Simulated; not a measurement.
# The substitutional impurity Na_Ca in CaO (Fm-3m) at charge −1, part 2 of 2

Aim: the structure, spin and electronic states of Na_Ca in CaO (Fm-3m) with charge −1. The model is a cell of 64 host atoms with 1 Ca taken out and 1 Na put in.

Plane-wave PAW DFT, PBE; relaxation and single points of a defect supercell at fixed charge in a uniform background.

So far: Set-up; Geometry, PBE.

**3. Levels and charges at this geometry**

Level of this step: plane-wave PAW DFT, PBE; single point of a charged defect supercell on the structure relaxed with PBE; PAW set soft_1.

The relaxed structure is kept and the sampling changed to a 2×2×2 shifted mesh. This run also reports how far each state near the gap is spread.

The sampling is now a 2×2×2 shifted mesh.

The input, qm1.point/input.yaml:

```yaml
crystal:
  checkpoint: "../qm1.relax_smeared.run"
  host: checkpoint
total_charge: -1
basis:
  ecutwfc: 420
  xc_grid: 2
hamiltonian:
  xc: pbe
  pseudopotentials: { kind: paw, paw: { folder: soft_1 } }
kpoints:
  mp_grid: { grid: [2, 2, 2], shift: [0.5, 0.5, 0.5] }
scf:
  occupations: { method: fermi_dirac, width: 0.01 }
  max_iter: 60
output:
  forces: true
  eigenvalues: true
  charged_corrections:
    epsilon: 3.79
    static_epsilon: 16.74
    defect_position: [0.5, 0.5, 0.5]
  eigenstates: { localisation: true }
  populations: true
  band_densities: [{ bands: [v1, v1] }, { bands: [c1, c1] }]
  write_density: true
  write_potential: true
  volumetric_format: npy
checkpoint:
  read: "../qm1.relax_smeared.run"
  write: "../qm1.point.run"
  compress: false
  write_wavefunctions: false
  write_every: 100000
```

Launch:

```
$ dft run input.yaml --threads 4 --pin off --max-ram 7536MiB --backend cpu --events-out ev --progress --plain --runs-dir out
```

Numbers of over 12 decimals in the logs are rounded to 6 here.

The program printed:

```text
[...]
Warning: at least one further symmetry operation maps every atom of the structure, as the run holds it, onto an atom to within 1.55e-5 (fractional), and is not used: to satisfy it, and what else the atoms miss by up to 2.00e-5, twice [...]
crystal.checkpoint: the structure is that of <dir>, a `relax` run, at its step 5: its result, under pbe at a charge of -1 e; 64 atoms read, 0 with a starting moment; crystal.structure_sha256 for this input is
[...]
Crystal: 64 atoms, lattice volume = 901.547 Å³
Basis set: ecut = 420 eV, 17557 PW (Γ), exchange–correlation on 144×144×144 points (8 copies of the dense FFT grid, shifted against one another)
Bands: 320, of which v1, the nominal top of the filled ones, is band 256 counted from 1 (255 counted from 0)
Symmetry: 1 space group operations
[...]
k-points: 4 of 8 (time reversal used)
[...]
Stability of the state it starts from, as read at its close in the unpolarized treatment: not read negative (Ritz values of 1 − χ₀K, real part plus size of imaginary part, from 1.1 to 1.5, by its mixing steps under no symmetry)
[...]
iter 1 solved again at ethr=1.72e-5 eV; its pass at ethr=3.10e-3 eV (dr2=8.81e-2 eV) is discarded
[...]
SCF iter   7: F=-76065.228641 eV  HF=-76065.228641 eV  |F-HF|=4.13e-8  |Δ(HF+E_count)|=   6.43e-7  Δρ=3.69e-6  dr2=9.48e-8  ethr=1.95e-11  ⟨swp⟩=20.0  Hψ=10675  notcnv=0
SCF 1 converged in 7 iterations: F = -76065.228641 eV  dr2 = 9.48e-8
[...]
SCF converged after 7 iterations
Free energy (F): -76065.228641 eV
[...]
Internal energy: -76065.228641 eV  (E = F + TS)
E sigma→0 (E₀):  -76065.228641 eV
Fermi energy:    9.420412 eV
[...]
--- Forces (eV/Å), atoms counted from 1 ---
  atom   1  Ca    -0.00017893    -0.00011140     0.00007857
  atom   2  Ca    -0.00010661    -0.01142194    -0.01155319
  [... 24 atoms left out ...]
  atom  27  Ca    -0.03722916    -0.00022158     0.03676158
  [... 3 atoms left out ...]
  atom  31  O      0.08183282     0.00022648     0.00026725
  [... 10 atoms left out ...]
  atom  42  Ca    -0.00017464    -0.03747134     0.03690861
  [... 3 atoms left out ...]
  atom  46  O      0.00016663     0.08209846     0.00017411
  [... 6 atoms left out ...]
  atom  53  O      0.00025544    -0.00002064     0.08217444
  [... 3 atoms left out ...]
  atom  57  Na     0.00015222    -0.00013288    -0.00011981
  atom  58  Ca    -0.00032122     0.03665845     0.03711411
  [... 2 atoms left out ...]
  atom  61  O      0.00014095     0.00038104    -0.08169710
  atom  62  O      0.00033818    -0.08177647     0.00028644
  atom  63  O     -0.08183704     0.00028172     0.00049363
  [... 1 atom left out ...]
  max |Σ_I F_I| component: 9.49e-5 eV/Å
--- Charged-cell corrections in eV (Makov–Payne, q = -1.000 e, ε = 3.790 of the electrons, 16.740 with the ions) ---
[...]
E_corr1          = +0.557945  (monopole, q²α_M/2εL)
  F Makov-Payne    = n/a  (the rows are of the electrons' constant alone; dft place-levels tells what screens the charge)
[...]
--- Band table (eV) ---
[...]
[... further k-points left out ...]
--- Löwdin populations: 64 sites ---
  site symbol       q [e]
     0     Ca      8.3575
     1     Ca      8.3580
  [... 24 atoms left out ...]
    26     Ca      8.3544
  [... 3 atoms left out ...]
    30      O      7.3321
  [... 10 atoms left out ...]
    41     Ca      8.3544
  [... 3 atoms left out ...]
    45      O      7.3321
  [... 6 atoms left out ...]
    52      O      7.3321
  [... 3 atoms left out ...]
    56     Na      8.3540
    57     Ca      8.3544
  [... 2 atoms left out ...]
    60      O      7.3321
    61      O      7.3321
    62      O      7.3321
  [... 1 atom left out ...]
  spilling = 0.019324 (of n_electrons = 512.000000)
--- Band densities, each state counted as filled ---
  window                                       electrons  max residual (eV)  cut levels
  bands: [v1, v1]                               2.000000             2.9e-9           4
  bands: [c1, c1]                               2.000000             2.1e-4           0
```

It took 2 min on 4 threads of Arm Neoverse V1, shared host; peak memory 4.9 GiB.

Under PBE at a 2×2×2 shifted mesh the largest force component on this structure is 0.08 eV/Å.

From eigenstates.tsv, first k-point; energies on the run's zero. The participation number counts the atoms that a state is spread over, of 64; bands count from 0.

| spin | band | energy (eV) | occupation | participation | largest share on | share |
| --- | --- | --- | --- | --- | --- | --- |
| both | 250 | 7.006 | 2.00 | 27.2 | O31 | 0.06 |
| both | 251 | 7.045 | 2.00 | 25.8 | O14 | 0.05 |
| both | 252 | 7.088 | 2.00 | 32.5 | O46 | 0.05 |
| both | 253 | 7.088 | 2.00 | 32.5 | O53 | 0.05 |
| both | 254 | 7.264 | 2.00 | 17.2 | O31 | 0.11 |
| both | 255 | 7.264 | 2.00 | 17.2 | O53 | 0.11 |
| both | 256 | 11.580 | 0.00 | 53.7 | Ca1 | 0.03 |
| both | 257 | 11.581 | 0.00 | 53.4 | Ca1 | 0.03 |
| both | 258 | 11.582 | 0.00 | 53.4 | Ca1 | 0.03 |
| both | 259 | 12.073 | 0.00 | 52.0 | Ca12 | 0.03 |
| both | 260 | 12.098 | 0.00 | 51.2 | Ca18 | 0.03 |

Under PBE at the first k-point of a 2×2×2 shifted mesh, the highest filled state is spread over 17 of 64 atoms, and the lowest empty one, 4.32 eV above it, is spread over 54 of 64 atoms.

Löwdin populations of the atoms near the centre, and their excess over far atoms of the same element, which can also hold differences between inequivalent host sites (the log counts sites from 0):

| atom | distance from the centre (Å) | electrons | excess |
| --- | --- | --- | --- |
| Na57 | 0.00 | 8.354 | - |
| O61 | 2.50 | 7.332 | -0.002 |
| O31 | 2.50 | 7.332 | -0.002 |
| O46 | 2.50 | 7.332 | -0.002 |
| O62 | 2.51 | 7.332 | -0.002 |
| O63 | 2.51 | 7.332 | -0.002 |
| O53 | 2.51 | 7.332 | -0.002 |
| Ca27 | 3.37 | 8.354 | -0.003 |

Smooth density of the highest filled band in the ac plane at fractional y = 0.500, through the centre, with atoms of Ca and O and Na within 0.45 Å of it.

Ten steps, logarithmic in the rise over the least value, from '0' (0.00 Å⁻³) to '9' (0.20 Å⁻³), each cell a mean:
```
000024664200122101357631000
000012442100011000134320000
000001110001222100011100000
211000000013566420000000012
542100000013798520000000135
763100000013798520000000257
653100000013799520000000246
321000000013566420000000023
100001000001333210000100001
000123233210111001232331000
110246666420000012566663101
221369998520011013699985212
120358887420011013688874112
000135444310000002344443100
000012111101122100111111000
210000000002454310000000011
542000000013688520000000134
763100000013799520000000257
653100000013799520000000246
331000000013687520000000123
110000100002344310001000001
000002221000111000123210000
000013553100122000246521000
000025764200122001367631000
```
Columns run along a (9.7 Å), rows up along c (9.7 Å). Atoms in or near the plane, at fractional coordinates: Ca at (0.00, 0.00), Ca at (0.25, 0.25), O at (0.00, 0.25), O at (0.25, 0.00), Ca at (0.00, 0.50), Ca at (0.25, 0.75), O at (0.00, 0.75), O at (0.24, 0.50), Ca at (0.50, 0.00), Ca at (0.75, 0.25), O at (0.50, 0.24), O at (0.75, 0.00), Na at (0.50, 0.50), Ca at (0.75, 0.75) and more.

Smooth density of the lowest empty band in the ac plane at fractional y = 0.500, through the centre, with atoms of Ca and O and Na within 0.45 Å of it.

Ten steps, logarithmic in the rise over the least value, from '_' (0.03 × 1e-3 Å⁻³) to '@' (8.23 × 1e-3 Å⁻³), each cell a mean:
```
@@@@**==--++****++--==**%%%%%%%%++--==**++**==--++%%@@
######++==--..::====++**##****##**++==--..::==++**####
::++++++++==::::==++++++==::--++++++++--..--++++**++==
--====++****++==****++==--====--==++**++==****++++==--
**==--==**%%%%%%%%**==::==##**--::++##%%%%%%##++==--++
##==..::==%%@@@@%%++..::++####==..--##@@@@@@**--....++
##==----++%%@@@@%%**====++##**==--==##@@@@@@**==----**
======++**########**++==--==----==++##########++======
::==++++++++----++++==--::....--==++++++::==++++++++--
==****++==::..--======--..____::--======::..--++++**++
%%%%**==--==++++==--::....____..::::--++++==--==++##%%
@@%%++::==##%%##++::______..______..--**####++----**%%
@@%%**----**####++::..__________....--**##**++--==##%%
**##**++==::--====----::..____::----====--::--==++####
--++++++++--..--==++==--::__..::====++==::::==++++++==
--==++++++**++++****++==--::::--==++****==****++++==--
**======**%%%%%%%%**++====++++====++##%%%%%%##++====++
##==::::==##@@@@%%++::--**####==::--**@@@@@@**--..::++
##==::--++%%@@@@%%**::..++%%##--..==##@@@@@@##==::::**
++====++**####**##**==--==**++----++**##**####++======
::==++++++++----++++++====----==++++++==::==++++++++--
==****++++--..::==++++**++==++**++++==--..::==++****++
%%%%##++====--======++**%%##%%##++======::======**%%%%
@@@@**::--**####**--::++%%@@@@##--::==##**##++::==##@@
```
Columns run along a (9.7 Å), rows up along c (9.7 Å). Atoms in or near the plane, at fractional coordinates: Ca at (0.00, 0.00), Ca at (0.25, 0.25), O at (0.00, 0.25), O at (0.25, 0.00), Ca at (0.00, 0.50), Ca at (0.25, 0.75), O at (0.00, 0.75), O at (0.24, 0.50), Ca at (0.50, 0.00), Ca at (0.75, 0.25), O at (0.50, 0.24), O at (0.75, 0.00), Na at (0.50, 0.50), Ca at (0.75, 0.75) and more.

Electrostatic potential energy in the ac plane at fractional y = 0.500, through the centre, with atoms of Ca and O and Na within 0.45 Å of it. With pseudopotentials it is smooth inside the atoms' cores, unlike the true potential.

Values in eV, 13 rows by 16 columns, each cell a mean:
```
-35  -4  10  -7 -13   8   3 -26 -34  -4  10  -6 -14   8   4 -26
  6   9  10   7   6   9  10   7   6   9  10   7   7   9  10   7
-15   8   4 -23 -34  -5   9 -11 -19   7   3 -26 -32  -2  10  -8
-24   6   2 -36 -49 -11   9 -11 -19   7   0 -40 -46  -7  10 -14
  8  10   9   2  -1   7  11  11  11  11   8   1   0   7  10   9
-22   0  10  -2  -2  11   9  -6 -13   7  11   4  -5   9   6 -16
-52 -10   7 -24 -25   9   7 -36 -50  -1  11 -13 -31   0   1 -42
 -9   4  10   5   5  11  10   3   0   9  11   8   3  10   8  -5
  5  11   7  -6 -12   3  11  10   9  11   7  -7 -10   4  11   7
-29   4   1 -40 -54 -13   8 -18 -27   4  -1 -45 -52  -9   9 -20
 -5  10   6 -12 -20   0  10  -3  -8   9   5 -15 -19   2  11   0
  0   7  10   9   8  10   9   3   1   7  10   9   8  10   9   2
-46  -8   9 -16 -23   6   1 -36 -46  -8   9 -14 -25   5   2 -37
```
Columns run along a (9.7 Å; values clipped at the 3rd and 97th percentile), rows up along c (9.7 Å). Atoms in or near the plane, at fractional coordinates: Ca at (0.00, 0.00), Ca at (0.25, 0.25), O at (0.00, 0.25), O at (0.25, 0.00), Ca at (0.00, 0.50), Ca at (0.25, 0.75), O at (0.00, 0.75), O at (0.24, 0.50), Ca at (0.50, 0.00), Ca at (0.75, 0.25), O at (0.50, 0.24), O at (0.75, 0.00), Na at (0.50, 0.50), Ca at (0.75, 0.75) and more.

From the caveats of place-levels on the PBE run of this state at a 2×2×2 shifted mesh, each cut to its opening words:

- charge −1: it parts from the run at its places by a charge that spreads by about 2.9 Å along one vector (1.7 Å or more is wide), by its potential at epsilon 3.79, taken [...]

**4. Results**

```yaml
charge: −1
total_moment: none, the run has no spin polarisation
energy_gained_in_the_first_finished_relaxation_of_this_state_as_set_up: 0.61 eV, from the randomly displaced start
largest_displacement_from_the_ideal_sites: 0.09 Å
neighbours_of_na57: O 2.51, O 2.51, O 2.51, O 2.51, O 2.51, O 2.51 Å
move_of_na57_off_its_site: 0.00 Å
highest_filled_state_at_the_first_k_point: spread over 17 of 64 atoms
lowest_empty_state_at_the_first_k_point: 4.32 eV above it, spread over 54 of 64 atoms
```

At charge −1 the cell relaxes by 0.61 eV from its start (a figure that depends in part on that start) in its first finished relaxation; after the last one (PBE) atoms stand up to 0.09 Å from the ideal sites; at the first k-point the highest filled state is spread over 17 of 64 atoms and the lowest empty one lies 4.32 eV above it. place-levels (PBE) holds charge −1 at 0 μB. The energy fell by 0.615 eV from the randomly displaced start; against the sites as typed, O53 ends farthest off, by 0.09 Å, once the mean shift is taken out. Against a neutral run at the same places, place-levels reads the difference in charge as wide (2.93 Å where it is widest against the cell, wide from 1.67 Å); the carrier so read can be that of either run. Keep in mind: PBE makes the gap too small and tends to spread out bound carriers.

[Logs are printed without paths, hosts, clocks, repeated set-up lines and the standing remarks that a program may print on its own settings, such as how far it seeks lower states.]

[Hosts, paths, dates, database ids (printed as entryN), source tags and the programs' standing remarks are cut or masked in the printed files.]

[A defect's name tells the site on which it was built; relaxed atoms can leave that site.]

[For some hosts the program warned that the k-mesh of the response run may be too coarse for force constants and the static dielectric constant; such warnings are not shown here.]
